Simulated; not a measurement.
# Where S_i (6-fold void) puts its levels in the gap of MgSc2S4 (Fd-3m)

Wanted: the transition levels of a self-interstitial in MgSc2S4 (Fd-3m), from a cell of 56 host atoms with 1 S put in.

Main program and level: unnamed code; place-levels on PBEsol runs: charge-transition levels and formation energies with image-charge correction and potential alignment at the atomic sites.

Report form: the programs' logs are mostly left out.

### Step 1. Starting point

The cell holds 57 atoms: 8 Mg, 16 Sc and 33 S. Its edges and angles: a = 10.581 Å, b = 10.581 Å, c = 10.581 Å, α = 90.0°, β = 90.0°, γ = 90.0°. It derives from MgSc2S4 (space group Fd-3m). Nearest the centre at fractional (0.250, 0.250, 0.008): S57 at 0.00 Å, S49 at 2.30 Å, S29 at 2.30 Å, S25 at 2.30 Å, S53 at 2.30 Å, Sc21 at 2.34 Å, Sc17 at 2.34 Å, Mg5 at 2.56 Å.

Screening for the image-charge correction: ε∞ = 6.61, ε0 = 15.67, from a response run on this crystal (DFPT, PBEsol) at that run's own cell.

The cell's shortest repeat is 10.6 Å.

### Step 2. The runs of each charge state

A transition level is the Fermi level at which two charge states cost the same, so each charge needs its own total energy, at its own relaxed structure.

Random displacements of about 0.05 Å break the site symmetry at the start, so that the relaxation can reach a distorted minimum if there is one. Forces are taken at one point at (¼, ¼, ¼). The cell holds 2 electrons more than the neutral one, with a uniform background that keeps it neutral on the whole.

The sampling was tested on the host first: at the k-points planned (1x1x1 shifted 0.25 0.25 0.25) its energy lies 0.000 eV an atom from the dense-mesh value, under the bound of 0.02 eV set for this test; that bounds the host's error, not the defect's.

One of the inputs; charge, spin and start change from state to state.

qm2.relax/input.yaml reads:

```yaml
crystal:
  lattice:
    - [10.58071308, 0.0, 0.0]
    - [0.0, 10.58071308, 0.0]
    - [0.0, 0.0, 10.58071308]
  atoms:
    - { symbol: Mg, position: [0.0, 0.0, 0.0] }
    - { symbol: Mg, position: [0.0, 0.5, 0.5] }
    - { symbol: Mg, position: [0.5, 0.0, 0.5] }
    - { symbol: Mg, position: [0.5, 0.5, 0.0] }
    - { symbol: Mg, position: [0.25, 0.25, 0.25] }
    - { symbol: Mg, position: [0.25, 0.75, 0.75] }
    - { symbol: Mg, position: [0.75, 0.25, 0.75] }
    - { symbol: Mg, position: [0.75, 0.75, 0.25] }
[... 44 atom lines left out ...]
    - { symbol: S, position: [0.11691722, 0.38308278, 0.11691722] }
    - { symbol: S, position: [0.11691722, 0.88308278, 0.61691722] }
    - { symbol: S, position: [0.61691722, 0.38308278, 0.61691722] }
    - { symbol: S, position: [0.61691722, 0.88308278, 0.11691722] }
  supercell: [1, 1, 1]
  defects: [{ interstitial: { symbol: S, position: [0.25, 0.25, 0.007651] } }]
total_charge: -2
basis:
  ecutwfc: 420
  xc_grid: 2
hamiltonian:
  xc: pbesol
kpoints:
  mp_grid: { grid: [1, 1, 1], shift: [0.25, 0.25, 0.25] }
scf:
  occupations: { method: fixed }
  max_iter: 100
output:
  forces: true
  charged_corrections: { epsilon: 6.61, static_epsilon: 15.67 }
relax:
  f_tol: 0.02
  max_steps: 80
  random_displacement: { amplitude: 0.05, seed: 3831 }
checkpoint:
  write: "../qm2.relax.run"
  compress: false
  write_wavefunctions: true
  write_every: 100000
```

Launch:

```bash
dft run input.yaml --threads 4 --pin off --max-ram 14131MiB --backend cpu --events-out ev --progress --plain --runs-dir out
```

Defect states can disperse in a cell of this size, so the energy is taken again at a 2×2×2 shifted mesh, on the relaxed structure.

The run of this state that the levels use, under PBEsol:

qm2.point/input.yaml reads:

```yaml
crystal:
  checkpoint: "../qm2.relax.run"
  host: checkpoint
total_charge: -2
basis:
  ecutwfc: 420
  xc_grid: 2
hamiltonian:
  xc: pbesol
kpoints:
  mp_grid: { grid: [2, 2, 2], shift: [0.5, 0.5, 0.5] }
scf:
  occupations: { method: fermi_dirac, width: 0.01 }
  max_iter: 100
output:
  forces: true
  eigenvalues: true
  charged_corrections:
    epsilon: 6.61
    static_epsilon: 15.67
    defect_position: [0.25, 0.25, 0.007651]
  eigenstates: { localisation: true }
  populations: true
  band_densities: [{ bands: [v1, v1] }, { bands: [c1, c1] }]
  write_density: true
  write_potential: true
  volumetric_format: npy
checkpoint:
  read: "../qm2.relax.run"
  write: "../qm2.point.run"
  compress: false
  write_wavefunctions: false
  write_every: 100000
```

Relaxations under PBEsol at one point at (¼, ¼, ¼); times on 4 threads of Arm Neoverse V2, shared host:

```csv
charge,moment (μB),occupations,outcome,steps,largest displacement against the far atoms (Å),time
−2,0,fixed,converged,12,1.19,2 min
−1,1,fixed,converged,23,1.51,7.8 min
0,0,fixed,converged,13,1.50,2.2 min
+1,1,fixed,converged,13,1.52,4.9 min
−2,2,fixed,converged,26,1.50,9.9 min
```

Single points under PBEsol at a 2×2×2 shifted mesh; times on 4 threads of Arm Neoverse V2, shared host:

```csv
charge,moment (μB),occupations,outcome,time
−2,0,fermi-dirac,converged,80 s
−1,1,fermi-dirac,converged,2.9 min
0,0,fermi-dirac,converged,75 s
+1,1,fermi-dirac,converged,2.7 min
−2,2,fermi-dirac,converged,2.8 min
```

Distances (Å) from S57 to the nearest atoms after relaxation with PBEsol:

```csv
charge,moment (μB),1.,2.,3.,4.,5.,6.
−2,0,Mg 2.40,Sc 2.50,Sc 2.50,Mg 2.51,S 2.63,S 2.77
−2,2,S 2.13,Sc 2.51,Mg 2.54,Sc 2.61,S 2.83,S 3.24
−1,1,S 2.11,Sc 2.52,Mg 2.54,Sc 2.62,S 2.82,S 3.23
0,0,S 2.13,Sc 2.52,Mg 2.56,Sc 2.61,S 2.83,S 3.24
+1,1,S 2.07,Sc 2.58,Mg 2.62,Sc 2.78,S 2.85,S 3.14
```

### Step 3. Placing the levels, PBEsol

A charged cell interacts with its images and the background, and its potential has another zero than the host's. place-levels removes the first by a point-charge model, screened by the static dielectric constant since the ions have relaxed around the charge, and the second by comparing potentials at atoms far from the defect.

The host is a run of the defect-free crystal in the same cutoffs, grids and k-points, so that basis and sampling errors cancel in part in the differences. Its band edges come from a run of the primitive cell that searches the zone for them. Chemical potentials are energies per atom of S (S12 rings, Pnnm, not the stable S8 form), run with the same functional and cutoff.

levels.point.yaml reads:

```yaml
host:
  run: host.point.run
  levels_from: { run: edges.point.run }
states: [qm2.point.run, qm1_M1.point.run, q0.point.run, qp1_M1.point.run, qm2_M2.point.run]
geometry_from:
  qm2.point.run: qm2.relax.run
  qm1_M1.point.run: qm1_M1.relax.run
  q0.point.run: q0.relax.run
  qp1_M1.point.run: qp1_M1.relax.run
  qm2_M2.point.run: qm2_M2.relax.run
  host.point.run: host.relax.run
chemical_potentials:
  S:
    energy: -884.879081
    dataset: "<sha256 of the dataset>"
epsilon: 6.61
static_epsilon: 15.67
vertical:
  - { from: qm2.point.run, to: qm2.point_neutral.run }
  - { from: qm1_M1.point.run, to: qm1_M1.point_neutral.run }
  - { from: qp1_M1.point.run, to: qp1_M1.point_neutral.run }
  - { from: qm2_M2.point.run, to: qm2_M2.point_neutral.run }
```

Launch:

```bash
dft place-levels levels.point.yaml -- --threads 4 --pin off --max-ram 14131MiB
```

It took 0.51 s on 4 threads of Arm Neoverse V2, shared host.

Under PBEsol the gap is 1.46 eV, (+1/0) 0.03, (0/−1) 1.48 (outside the gap) (with band filling), (−1/−2) 2.23 (outside the gap) (with band filling) eV.

Levels between the charges placed, in eV above the valence top:

```csv
,gap (eV),(+1/0),(0/−1),(−1/−2)
PBEsol,1.46,0.03,1.48,2.23
```

Corrections by state:

```csv
charge,moment (μB),image terms and alignment (eV),band filling (eV),ε used,"over the lowest of its charge, as the program ranks them, band filling apart (eV)"
+1,1.0,0.296,-,15.67,0.000
0,0.0,0.000,-,-,0.000
−1,1.0,-0.146,-0.397,15.67,0.000
−2,0.0,0.030,-,15.67,0.000
−2,2.0,-0.200,-,15.67,0.266
```

The charged structures listed were also run neutral, and place-levels reads from each pair, by the potential or the spins, how wide the charge is by which they differ; that can be the carrier of either run.

```csv
charge,rms radius (Å),spread where it is widest against the cell (Å),wide from (Å),reading
+1,3.1,2.11,1.83,wide
−1,7.9,5.11,1.83,wide
−2,3.6,2.38,1.83,wide
```

The neutral runs of these pairs need not share the spin of the lowest neutral state, and very wide values only mean spread over the cell.

From the program's caveats on the states, each cut to its opening words:

- charge +1 (1 μB): it parts from the run at its places by a charge that spreads by about 2.1 Å along one vector (1.8 Å or more is wide), by the spins about the atoms, where the [...]
- charge +1 (1 μB): its displacements don't fall off away from the defect: farther atoms stand 0.03 Å off the host's places
- charge 0, −2 (2 μB): its displacements don't fall off away from the defect: farther atoms stand 0.035 Å off the host's places
- charge −1 (1 μB): it parts from the run at its places by a charge that spreads by about 5.1 Å along one vector (1.8 Å or more is wide), by its potential at epsilon 6.61, taken [...]
- charge −1 (1 μB): a band-filling correction moves a carrier to the host's band edge, which changes its energy by -0.397 eV
- charge −1 (1 μB): its displacements don't fall off away from the defect: farther atoms stand 0.031 Å off the host's places
- charge −2: it parts from the run at its places by a charge that spreads by about 2.4 Å along one vector (1.8 Å or more is wide), by its potential at epsilon 6.61, taken [...]
- charge −2: the far atoms show a dipole or second moment of the defect's charge, for which the correction takes or leaves out 0.064 eV: further moments aren't read, and [...]
- charge −2: its displacements don't fall off away from the defect: farther atoms stand 0.04 Å off the host's places
- charge −2 (2 μB): it parts from the run at its places by a charge that spreads by about 4.3 Å along one vector (1.8 Å or more is wide), by its potential at epsilon 6.61, taken [...]
- charge −2 (2 μB): its moments are held at its close (magnetization.spin_locking), by a field of 0.060 eV a Bohr magneton, and its energy and levels are of the state that this [...]

Formation energies (eV), elemental references (Δμ(S) = 0.00 eV):

```csv
charge,Fermi level at the valence top,at the conduction bottom
+1,0.97,2.44
0,1.00,1.00
−1,2.48,1.02
−2,4.71,1.79
```

### Step 4. Effect of the sampling

The relaxations' own energies give the levels at their sampling, for comparison.

levels.relax_mesh.yaml reads:

```yaml
host:
  run: host.relax.run
  levels_from: { run: edges.relax.run }
states: [qm2.relax.run, qm1_M1.relax.run, q0.relax.run, qp1_M1.relax.run, qm2_M2.relax.run]
chemical_potentials:
  S:
    energy: -884.879081
    dataset: "<sha256 of the dataset>"
```

Launch:

```bash
dft place-levels levels.relax_mesh.yaml -- --threads 4 --pin off --max-ram 14131MiB
```

Elapsed: 0.16 s, on 4 threads.

Levels between neighbouring charges, in eV above the valence top:

```csv
,gap (eV),(+1/0),(0/−1),(−1/−2)
"one point at (¼, ¼, ¼)",1.46,-0.01,1.59,2.13
a 2×2×2 shifted mesh,1.46,0.03,1.48,2.23
```

Going from one point at (¼, ¼, ¼) to a 2×2×2 shifted mesh moves the levels that carry no band-filling term by up to 0.04 eV and formation energies against the elements by up to 0.07 eV; band-filling terms, which differ between samplings, are in these energies.

### Step 5. Placing the levels, LDA

LDA on the same structure is run to see how far the result rests on the functional, though not on the errors that semilocal functionals share; the sampling changes too, to one point at (¼, ¼, ¼), so differences hold both changes.

qm2.lda/input.yaml, as its differences from qm2.point/input.yaml of step 2:

```diff
@@ -8,5 +8,5 @@
 hamiltonian:
-  xc: pbesol
+  xc: lda
 kpoints:
-  mp_grid: { grid: [2, 2, 2], shift: [0.5, 0.5, 0.5] }
+  mp_grid: { grid: [1, 1, 1], shift: [0.25, 0.25, 0.25] }
 scf:
@@ -28,4 +28,3 @@
 checkpoint:
-  read: "../qm2.relax.run"
-  write: "../qm2.point.run"
+  write: "../qm2.lda.run"
   compress: false
```

Elapsed: 23 s, on 4 threads; peak memory 1.9 GiB.

levels.lda.yaml reads:

```yaml
host:
  run: host.lda.run
  levels_from: { run: edges.lda.run }
states: [qm2.lda.run, qm1_M1.lda.run, q0.lda.run, qp1_M1.lda.run, qm2_M2.lda.run]
geometry_from:
  qm2.lda.run: qm2.relax.run
  qm1_M1.lda.run: qm1_M1.relax.run
  q0.lda.run: q0.relax.run
  qp1_M1.lda.run: qp1_M1.relax.run
  qm2_M2.lda.run: qm2_M2.relax.run
  host.lda.run: host.relax.run
chemical_potentials:
  S:
    energy: -869.479588
    dataset: "<sha256 of the dataset>"
```

Launch:

```bash
dft place-levels levels.lda.yaml -- --threads 4 --pin off --max-ram 14131MiB
```

It took 0.27 s on 4 threads.

Under LDA the gap is 1.36 eV, (+1/0) -0.04 (outside the gap), (0/−1) 1.50 (outside the gap) (with band filling), (−1/−2) 2.15 (outside the gap) (with band filling) eV.

### Step 6. Another choice

The levels are placed again with one choice changed, to see how much they rest on it.

levels.try0.yaml is levels.point.yaml with these lines changed:

```diff
-epsilon: 6.61
-static_epsilon: 15.67
+epsilon: 1.0001
+static_epsilon: 1.0001
```

Launch:

```bash
dft place-levels levels.try0.yaml -- --threads 4 --pin off --max-ram 14131MiB
```

The job ended after 0.5 s (4 threads of Arm Neoverse V2, shared host).

The change: no screening of the image charge.

Levels in eV above the valence top; the changed ones are not the defect's:

```csv
,gap (eV),(+1/0),(0/−1),(−1/−2)
changed,1.46,-0.12,1.48,3.00
as set up,1.46,0.03,1.48,2.23
```

The largest shift is 0.77 eV, band-filling terms included.

### Step 7. The ladder

Levels between neighbouring charges, in eV above each run's own valence top:

```csv
,gap (eV),(+1/0),(0/−1),(−1/−2),CPU time a state at this stage (restarts are quicker than cold starts)
"PBEsol, 2×2×2 shifted mesh",1.46,0.03,1.48,2.23,8.5 min
"LDA on PBEsol structures, (¼, ¼, ¼)",1.36,-0.04,1.50,2.15,3 min
```

### Step 8. What came out

```json
{
  "gap of the host": "1.46 eV (PBEsol)",
  "level (plus 1/0)": "0.03 eV above the valence top",
  "level (0/minus 1)": "1.48 eV above the valence top, past the conduction bottom (1.87 eV above the valence top without the band-filling term)",
  "level (minus 1/minus 2)": "2.23 eV above the valence top, past the conduction bottom (1.84 eV above the valence top without the band-filling term)",
  "lowest of the charges placed, just above the valence top (0.02 eV)": "+1",
  "lowest of the charges placed, just below the conduction bottom (0.02 eV)": "0",
  "lowest formation energy at mid-gap of the charges run, elemental references": "1.00 eV"
}
```

Of the charges placed (−2, −1, 0 and +1), the lowest changes at 0.03 eV (+1/0) above the valence top, in a gap of 1.46 eV. (+1/0) lies nearer to a band edge than the share of the finite-size correction in it (0.30 eV), and that correction holds for a localised charge alone. (+1/0) lies 0.03 eV from a band edge, less than the doubt on such levels. Charges above +1 were not placed, so these runs say nothing of levels that involve them. States placed: +1 at 1 μB; 0 at 0 μB; −1 at 1 μB; −2 at 0 μB and 2 μB. Other spin states or structures, where not listed, weren't placed. The program finds carriers beyond a band edge of the host and adds a band-filling term at charge −1 (-0.40 eV); steps to such a charge show no bound level, and a defect level inside a band would be read the same way. At charge −2, −1, 0 and +1 the atom put in ends up to 1.5 Å from its starting place, so the name tells the start alone and the levels can join different sites. Going from one point at (¼, ¼, ¼) to a 2×2×2 shifted mesh moves the levels that carry no band-filling term by up to 0.04 eV and formation energies against the elements by up to 0.07 eV; band-filling terms, which differ between samplings, are in these energies. What this leaves open: PBEsol makes the gap too small and tends to spread out bound carriers; force components of up to 0.10 eV/Å remain in a run at the final settings.

[Logs are printed without paths, hosts, clocks, repeated set-up lines and the standing remarks that a program may print on its own settings, such as how far it seeks lower states.]

[Hosts, paths, dates, database ids (printed as entryN), source tags and the programs' standing remarks are cut or masked in the printed files.]

[Where a table of states has a column of steps, it counts the stored structures, which are thinned; the runs took as many ionic steps or more.]

[A defect's name tells the site on which it was built; relaxed atoms can leave that site.]

[For some hosts the program warned that the k-mesh of the response run may be too coarse for force constants and the static dielectric constant; such warnings are not shown here.]
